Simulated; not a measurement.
# Band gap of Si3N4 (Fd-3m) from density functionals to GW

Aim: the gap of Si3N4 (Fd-3m) at several levels of theory on one structure, with the time that each takes.

Method: density functionals, hybrids and G0W0, plane waves, PAW.

**Experimental background.**

- Gap 4.3 ± 0.25 eV: gap from soft X-ray absorption and emission edges; soft X-ray absorption and emission spectroscopy; powder (earlier literature measurement) (quoted in “Photoluminescence and electronic transitions in cubic silicon nitride”, 2016, pmc:4698759).

Report form: the programs' logs are mostly left out.

In doubt: masses and optical values from hybrid runs of this build are listed as unsure (step 10), which bears on the screening that GW takes from such a start.

## 1. Set-up

It takes space group Fd-3m (No. 227, cubic). Conventional cell: a = 7.787 Å, b = 7.787 Å, c = 7.787 Å, α = 90.00°, β = 90.00°, γ = 90.00°. Nearest to Si lie 6 N at 1.89 Å. Nearest to Si lie 4 N at 1.79 Å. Nearest to N lie 4 Si at 1.79 to 1.89 Å. Farther neighbours and most contacts between anions are not listed.

The cell and positions are those that the Materials Project relaxed with its own functionals (PBE, PBE+U or r2SCAN), kept fixed. This is not the form that Si3N4 usually takes at ambient conditions.

The logs state that the PAW files were generated under PBE.

## 2. LDA on the 6×6×6 mesh

This step: DFT, LDA, plane waves, PAW; PAW set soft_1.

Contents of input.yaml:

```yaml
crystal:
  lattice:
    - [0.0, 3.893718, 3.893718]
    - [3.893718, 0.0, 3.893718]
    - [3.893718, 3.893718, 0.0]
  atoms:
    - { symbol: Si, position: [0.125, 0.125, 0.625] }
    - { symbol: Si, position: [0.125, 0.625, 0.125] }
    - { symbol: Si, position: [0.625, 0.125, 0.125] }
    - { symbol: Si, position: [0.125, 0.125, 0.125] }
    - { symbol: Si, position: [0.75, 0.75, 0.75] }
    - { symbol: Si, position: [0.5, 0.5, 0.5] }
    - { symbol: "N", position: [0.367563, 0.367563, 0.367563] }
    - { symbol: "N", position: [0.352689, 0.882437, 0.882437] }
    - { symbol: "N", position: [0.882437, 0.882437, 0.352689] }
    - { symbol: "N", position: [0.882437, 0.352689, 0.882437] }
    - { symbol: "N", position: [0.367563, 0.367563, 0.897311] }
    - { symbol: "N", position: [0.367563, 0.897311, 0.367563] }
    - { symbol: "N", position: [0.882437, 0.882437, 0.882437] }
    - { symbol: "N", position: [0.897311, 0.367563, 0.367563] }
kpoints:
  mp_grid: { grid: [6, 6, 6] }
  band_path:
    path:
      - [0.0, 0.0, 0.0]
      - [0.5, 0.0, 0.5]
      - [0.625, 0.25, 0.625]
      - [0.375, 0.375, 0.75]
      - [0.5, 0.5, 0.5]
      - [0.5, 0.25, 0.75]
      - [0.0, 0.1666666667, -0.1666666667]
    npoints: 1
hamiltonian:
  xc: lda
  pseudopotentials: { kind: paw, paw: { folder: soft_1 }, xc_functional: pbe }
scf:
  occupations: { method: fixed }
  n_extra_bands: 8
output:
  eigenvalues: true
  forces: true
  stress: true
```

The run is started by

```sh
$ dft run input.yaml --threads 3 --pin off --max-ram 92160MiB --backend cuda --events-out ev --progress --plain --runs-dir out --devices 1 --max-vram 13GiB
```

Wall time 3.5 s (1 × NVIDIA H100 80GB HBM3 (shared by 6 runs) with 3 threads of AMD EPYC 7R13 (Zen 3), shared host); peak memory 0.9 GiB.

Numbers from this step:

```yaml
pressure: -11.28 GPa
gap: 3.208 eV
valence_top_at: k = (0.000, 0.167, -0.167)
conduction_bottom_at: Γ
least_direct_gap: 3.253 eV
```

Over mesh and listed points the gap is 3.208 eV, from k = (0.000, 0.167, -0.167) to k = Γ. The least direct gap found is 3.253 eV, at k = Γ. The pressure in this cell is -11 GPa; the cell is kept.

## 3. PBEsol on the 6×6×6 mesh

This step: DFT, PBEsol, plane waves, PAW; PAW set soft_1.

input.yaml, as its differences from that of step 2:

```diff
@@ -33,3 +33,3 @@
 hamiltonian:
-  xc: lda
+  xc: pbesol
   pseudopotentials: { kind: paw, paw: { folder: soft_1 }, xc_functional: pbe }
@@ -42 +42,5 @@
   stress: true
+  write_density: true
+  write_potential: true
+  elf: true
+  volumetric_format: npy
```

Wall time 6.6 s (1 × NVIDIA H100 80GB HBM3 (shared by 6 runs) with 3 threads); peak memory 0.91 GiB.

This step gave:

```yaml
pressure: -5.143 GPa
gap: 3.218 eV
valence_top_at: k = (0.000, 0.167, -0.167)
conduction_bottom_at: Γ
least_direct_gap: 3.260 eV
```

Over mesh and listed points the gap is 3.218 eV, from k = (0.000, 0.167, -0.167) to k = Γ. The least direct gap found is 3.260 eV, at k = Γ. The pressure in this cell is -5 GPa; the cell is kept. PBEsol against LDA: 3.218 − 3.208 = +0.010 eV, with the same mesh, files and cutoff, and both edges at the same k points.

## 4. PBE on the 6×6×6 mesh

Levels along a band path and on the mesh show where this functional puts the band edges.

This step: DFT, PBE, plane waves, PAW; PAW set soft_1.

input.yaml, as its differences from that of step 3:

```diff
@@ -24,15 +24,10 @@
     path:
-      - [0.0, 0.0, 0.0]
-      - [0.5, 0.0, 0.5]
-      - [0.625, 0.25, 0.625]
-      - [0.375, 0.375, 0.75]
-      - [0.5, 0.5, 0.5]
-      - [0.5, 0.25, 0.75]
-      - [0.0, 0.1666666667, -0.1666666667]
-    npoints: 1
+      - [[0.0, 0.0, 0.0], [0.5, 0.0, 0.5], [0.625, 0.25, 0.625]]
+      - [[0.375, 0.375, 0.75], [0.0, 0.0, 0.0], [0.5, 0.5, 0.5], [0.5, 0.25, 0.75], [0.5, 0.0, 0.5]]
+    npoints: 10
 hamiltonian:
-  xc: pbesol
-  pseudopotentials: { kind: paw, paw: { folder: soft_1 }, xc_functional: pbe }
+  xc: pbe
+  pseudopotentials: { kind: paw, paw: { folder: soft_1 } }
 scf:
-  occupations: { method: fixed }
+  occupations: { method: fermi_dirac, width: 0.02 }
   n_extra_bands: 8
```

It took 12 s on 1 × NVIDIA H100 80GB HBM3 (shared by 6 runs) with 3 threads; peak memory 0.94 GiB; 10 s of CPU time.

Numbers from this step:

```
pressure             : 0.1153 GPa
gap                  : 3.341 eV
valence top at       : k = (0.000, 0.167, -0.167)
conduction bottom at : Γ
least direct gap     : 3.384 eV
```

Over mesh and path the gap is 3.341 eV, from k = (0.000, 0.167, -0.167) to k = Γ. The least direct gap found is 3.384 eV, at k = Γ. PBE against PBEsol: 3.341 − 3.218 = +0.123 eV, with the same mesh, files and cutoff, and both edges at the same k points.

## 5. r2SCAN on the 6×6×6 mesh

r2SCAN is a meta-GGA: it depends on the kinetic-energy density as well as on the density and its gradient.

This step: DFT, r2SCAN, plane waves, PAW; PAW set soft_1.

input.yaml, as its differences from that of step 4:

```diff
@@ -24,10 +24,15 @@
     path:
-      - [[0.0, 0.0, 0.0], [0.5, 0.0, 0.5], [0.625, 0.25, 0.625]]
-      - [[0.375, 0.375, 0.75], [0.0, 0.0, 0.0], [0.5, 0.5, 0.5], [0.5, 0.25, 0.75], [0.5, 0.0, 0.5]]
-    npoints: 10
+      - [0.0, 0.0, 0.0]
+      - [0.5, 0.0, 0.5]
+      - [0.625, 0.25, 0.625]
+      - [0.375, 0.375, 0.75]
+      - [0.5, 0.5, 0.5]
+      - [0.5, 0.25, 0.75]
+      - [0.0, 0.1666666667, -0.1666666667]
+    npoints: 1
 hamiltonian:
-  xc: pbe
+  xc: r2scan
   pseudopotentials: { kind: paw, paw: { folder: soft_1 } }
 scf:
-  occupations: { method: fermi_dirac, width: 0.02 }
+  occupations: { method: fixed }
   n_extra_bands: 8
@@ -37,5 +42 @@
   stress: true
-  write_density: true
-  write_potential: true
-  elf: true
-  volumetric_format: npy
```

Wall time 7.6 s (1 × NVIDIA H100 80GB HBM3 (shared by 6 runs) with 3 threads); peak memory 1.1 GiB.

This step gave:

```
pressure             : -6.888 GPa
gap                  : 3.927 eV
valence top at       : k = (0.000, 0.167, -0.167)
conduction bottom at : Γ
least direct gap     : 3.961 eV
```

Over mesh and listed points the gap is 3.927 eV, from k = (0.000, 0.167, -0.167) to k = Γ. The least direct gap found is 3.961 eV, at k = Γ. The pressure in this cell is -7 GPa; the cell is kept. r2SCAN against PBE: 3.927 − 3.341 = +0.586 eV. The runs also differ in plane-wave cutoff (420 eV and 500 eV), so how much of this comes from the functional alone is not known.

## 6. HSE06 on the 4×4×4 mesh

HSE06 mixes in a quarter of exact exchange at short range.

This step: DFT, HSE06, plane waves, PAW; PAW set soft_1.

input.yaml, as its differences from that of step 5:

```diff
@@ -21,3 +21,3 @@
 kpoints:
-  mp_grid: { grid: [6, 6, 6] }
+  mp_grid: { grid: [4, 4, 4] }
   band_path:
@@ -33,3 +33,3 @@
 hamiltonian:
-  xc: r2scan
+  xc: hse06
   pseudopotentials: { kind: paw, paw: { folder: soft_1 } }
@@ -40,3 +40,5 @@
   eigenvalues: true
-  forces: true
-  stress: true
+  write_density: true
+  write_potential: true
+  elf: true
+  volumetric_format: npy
```

Wall time 26 s (1 × NVIDIA H100 80GB HBM3 (shared by 6 runs) with 3 threads); peak memory 1.3 GiB; 52 s of CPU time.

This step gave:

```
gap                     : 4.648 eV
valence top at          : k = (0.000, 0.167, -0.167)
conduction bottom at    : Γ
least direct gap        : 4.695 eV
exact-exchange fraction : 0.25
```

Over mesh and listed points the gap is 4.648 eV, from k = (0.000, 0.167, -0.167) to k = Γ. The least direct gap found is 4.695 eV, at k = Γ. On the 4×4×4 mesh alone the same run gives 4.677 eV, so that mesh misses an edge of HSE06: 4.677 − 4.648 = +0.029 eV. HSE06 against PBE: 4.648 − 3.341 = +1.307 eV. The runs also differ in mesh (6×6×6 and 4×4×4), so how much of this comes from the functional alone is not known.

## 7. PBE0 on the 4×4×4 mesh

PBE0 mixes in a quarter of exact exchange at all distances.

This step: DFT, PBE0, plane waves, PAW; PAW set soft_1.

input.yaml, as its differences from that of step 6:

```diff
@@ -33,3 +33,3 @@
 hamiltonian:
-  xc: hse06
+  xc: pbe0
   pseudopotentials: { kind: paw, paw: { folder: soft_1 } }
```

The job ended after 21 s (1 × NVIDIA H100 80GB HBM3 (shared by 6 runs) with 3 threads; peak memory 1.3 GiB).

This step gave:

```yaml
gap: 5.394 eV
valence_top_at: k = (0.000, 0.167, -0.167)
conduction_bottom_at: Γ
least_direct_gap: 5.441 eV
exact_exchange_fraction: 0.25
```

Over mesh and listed points the gap is 5.394 eV, from k = (0.000, 0.167, -0.167) to k = Γ. The least direct gap found is 5.441 eV, at k = Γ. On the 4×4×4 mesh alone the same run gives 5.424 eV, so that mesh misses an edge of PBE0: 5.424 − 5.394 = +0.030 eV. PBE0 against HSE06: 5.394 − 4.648 = +0.746 eV, with the same mesh, files and cutoff, and both edges at the same k points.

## 8. DDH-PBE0 on the 4×4×4 mesh

The input asks for a share of exact exchange of one over the crystal's ε∞, which the program works out first.

This step: DFT, dielectric-dependent PBE0 (fraction 1/eps_inf of PBE), plane waves, PAW; PAW set soft_1.

input.yaml, as its differences from that of step 7:

```diff
@@ -20,2 +20,3 @@
     - { symbol: "N", position: [0.897311, 0.367563, 0.367563] }
+  host: atoms
 kpoints:
@@ -33,3 +34,6 @@
 hamiltonian:
-  xc: pbe0
+  xc:
+    exchange: pbe
+    correlation: pbe
+    exx: { coeff: inverse_dielectric }
   pseudopotentials: { kind: paw, paw: { folder: soft_1 } }
@@ -40,5 +44 @@
   eigenvalues: true
-  write_density: true
-  write_potential: true
-  elf: true
-  volumetric_format: npy
```

Run time: 36 s. Hardware: 1 × NVIDIA H100 80GB HBM3 (shared by 6 runs) with 3 threads; peak memory 1.4 GiB.

This step gave:

| Quantity | Value |
| --- | --- |
| gap | 4.879 eV |
| valence top at | k = (0.000, 0.167, -0.167) |
| conduction bottom at | Γ |
| least direct gap | 4.926 eV |
| exact-exchange fraction | 0.1884 |

Over mesh and listed points the gap is 4.879 eV, from k = (0.000, 0.167, -0.167) to k = Γ. The least direct gap found is 4.926 eV, at k = Γ. On the 4×4×4 mesh alone the same run gives 4.908 eV, so that mesh misses an edge of DDH-PBE0: 4.908 − 4.879 = +0.029 eV. DDH-PBE0 against PBE0: 4.879 − 5.394 = −0.515 eV, with the same mesh, files and cutoff, and both edges at the same k points.

## 9. G0W0@PBE, 4×4×4 mesh, 647 empty bands, screening to 180 eV, PAW set soft_1 files

G0W0 replaces the xc potential by a self-energy built once from the orbitals of the start. Levels are corrected in the window of bands that the input names, at points of the mesh.

This step: G0W0 on PBE, plane waves, PAW; PAW set soft_1.

input.yaml, as its differences from that of step 8:

```diff
@@ -20,20 +20,6 @@
     - { symbol: "N", position: [0.897311, 0.367563, 0.367563] }
-  host: atoms
 kpoints:
   mp_grid: { grid: [4, 4, 4] }
-  band_path:
-    path:
-      - [0.0, 0.0, 0.0]
-      - [0.5, 0.0, 0.5]
-      - [0.625, 0.25, 0.625]
-      - [0.375, 0.375, 0.75]
-      - [0.5, 0.5, 0.5]
-      - [0.5, 0.25, 0.75]
-      - [0.0, 0.1666666667, -0.1666666667]
-    npoints: 1
 hamiltonian:
-  xc:
-    exchange: pbe
-    correlation: pbe
-    exx: { coeff: inverse_dielectric }
+  xc: pbe
   pseudopotentials: { kind: paw, paw: { folder: soft_1 } }
@@ -41,4 +27,7 @@
   occupations: { method: fixed }
-  n_extra_bands: 8
-output:
-  eigenvalues: true
+gw:
+  n_empty_bands: 647
+  ecut_chi: 180.0
+  qp_bands: [v4, c4]
+  qp_kpoints: band_edges
+  screening: { model: contour_deformation }
```

Wall time 31 s (1 × NVIDIA H100 80GB HBM3 (shared by 6 runs) with 3 threads); peak memory 1.9 GiB; 48 s of CPU time.

This step gave:

```yaml
bands_summed: 679
rpa_eps_infinity_on_this_mesh_eigenvalues: 5.070, 5.070, 5.070
plane_waves_in_the_screening_matrix: 645
g0w0_gap_over_the_corrected_points: 4.752 eV
k_of_the_valence_top: 0, 0.25, -0.25
k_of_the_conduction_bottom: 0, 0, 0
starting_gap_on_the_mesh: 3.368 eV
z_at_the_valence_top: 0.7987
z_at_the_conduction_bottom: 0.8355
least_direct_g0w0_gap_over_the_corrected_points: 4.777 eV
```

Over all 8 irreducible mesh points the G0W0 gap is 4.752 eV, from k = (0.000, 0.250, -0.250) to k = Γ. The PBE gap of this run on the mesh is 3.368 eV. The two states that bound the G0W0 gap lie that far apart at the start, so the correction of the gap is 4.752 − 3.368 = +1.384 eV.

## 10. G0W0@HSE06, 4×4×4 mesh, 647 empty bands, screening to 180 eV, PAW set soft_1 files

This step: G0W0 on HSE06, plane waves, PAW; PAW set soft_1.

input.yaml, as its differences from that of step 9:

```diff
@@ -23,3 +23,3 @@
 hamiltonian:
-  xc: pbe
+  xc: hse06
   pseudopotentials: { kind: paw, paw: { folder: soft_1 } }
```

Elapsed: 64 s, on 1 × NVIDIA H100 80GB HBM3 (shared by 6 runs) with 3 threads; peak memory 2.3 GiB.

This step gave:

```
bands summed                                    : 679
RPA ε∞ on this mesh (eigenvalues)               : 4.280, 4.280, 4.280
plane waves in the screening matrix             : 645
G0W0 gap over the corrected points              : 5.297 eV
k of the valence top                            : 0, 0.25, -0.25
k of the conduction bottom                      : 0, 0, 0
starting gap on the mesh                        : 4.677 eV
Z at the valence top                            : 0.8219
Z at the conduction bottom                      : 0.8549
least direct G0W0 gap over the corrected points : 5.320 eV
```

Over all 8 irreducible mesh points the G0W0 gap is 5.297 eV, from k = (0.000, 0.250, -0.250) to k = Γ. The HSE06 gap of this run on the mesh is 4.677 eV. The two states that bound the G0W0 gap lie that far apart at the start, so the correction of the gap is 5.297 − 4.677 = +0.620 eV. G0W0@HSE06 against G0W0@PBE with 679 bands: 5.297 − 4.752 = +0.545 eV, with the same mesh, files and cutoffs, and both edges at the same k points.

## 11. G0W0@PBEsol, 4×4×4 mesh, 647 empty bands, screening to 180 eV, PAW set soft_1 files

This step: G0W0 on PBEsol, plane waves, PAW; PAW set soft_1.

input.yaml, as its differences from that of step 10:

```diff
@@ -23,4 +23,4 @@
 hamiltonian:
-  xc: hse06
-  pseudopotentials: { kind: paw, paw: { folder: soft_1 } }
+  xc: pbesol
+  pseudopotentials: { kind: paw, paw: { folder: soft_1 }, xc_functional: pbe }
 scf:
```

Elapsed: 18 s, on 1 × NVIDIA H100 80GB HBM3 (shared by 6 runs) with 3 threads; peak memory 1.9 GiB; 29 s of CPU time.

Numbers from this step:

| Quantity | Value |
| --- | --- |
| bands summed | 679 |
| RPA ε∞ on this mesh (eigenvalues) | 5.175, 5.175, 5.175 |
| plane waves in the screening matrix | 645 |
| G0W0 gap over the corrected points | 4.779 eV |
| k of the valence top | 0, 0.25, -0.25 |
| k of the conduction bottom | 0, 0, 0 |
| starting gap on the mesh | 3.245 eV |
| Z at the valence top | 0.7979 |
| Z at the conduction bottom | 0.8346 |
| least direct G0W0 gap over the corrected points | 4.804 eV |

Over all 8 irreducible mesh points the G0W0 gap is 4.779 eV, from k = (0.000, 0.250, -0.250) to k = Γ. The PBEsol gap of this run on the mesh is 3.245 eV. The two states that bound the G0W0 gap lie that far apart at the start, so the correction of the gap is 4.779 − 3.245 = +1.534 eV. G0W0@PBEsol against G0W0@HSE06 with 679 bands: 4.779 − 5.297 = −0.518 eV, with the same mesh, files and cutoffs, and both edges at the same k points.

(Part 1 of 2 ends here.)

[Paths, hosts, dates, memory and timing lines, banners, echoed tables and standing remarks are left out of the program output.]

[Logs are printed without paths, hosts, clocks, repeated set-up lines and the standing remarks that a program may print on its own settings, such as how far it seeks lower states.]

[Runs of the session that timed out or met a known fault of the program may be left out.]

[Cells called generated may have been cut or substituted from an entry of the Crystallography Open Database or the Materials Project.]

[Hosts, paths, dates, database ids (printed as entryN), source tags and the programs' standing remarks are cut or masked in the printed files.]

[Where an RPA ε∞ is given, it is that of the G0W0 mesh and is not shown converged in it. Names of k-points follow the symmetry that the program found, which can be lower than the space group named. Band edges on a path are those of the sampled points; other points can move an edge, and change direct to indirect where valleys lie close.]

[Hybrid gaps are those of their k-mesh and are not shown converged in it.]
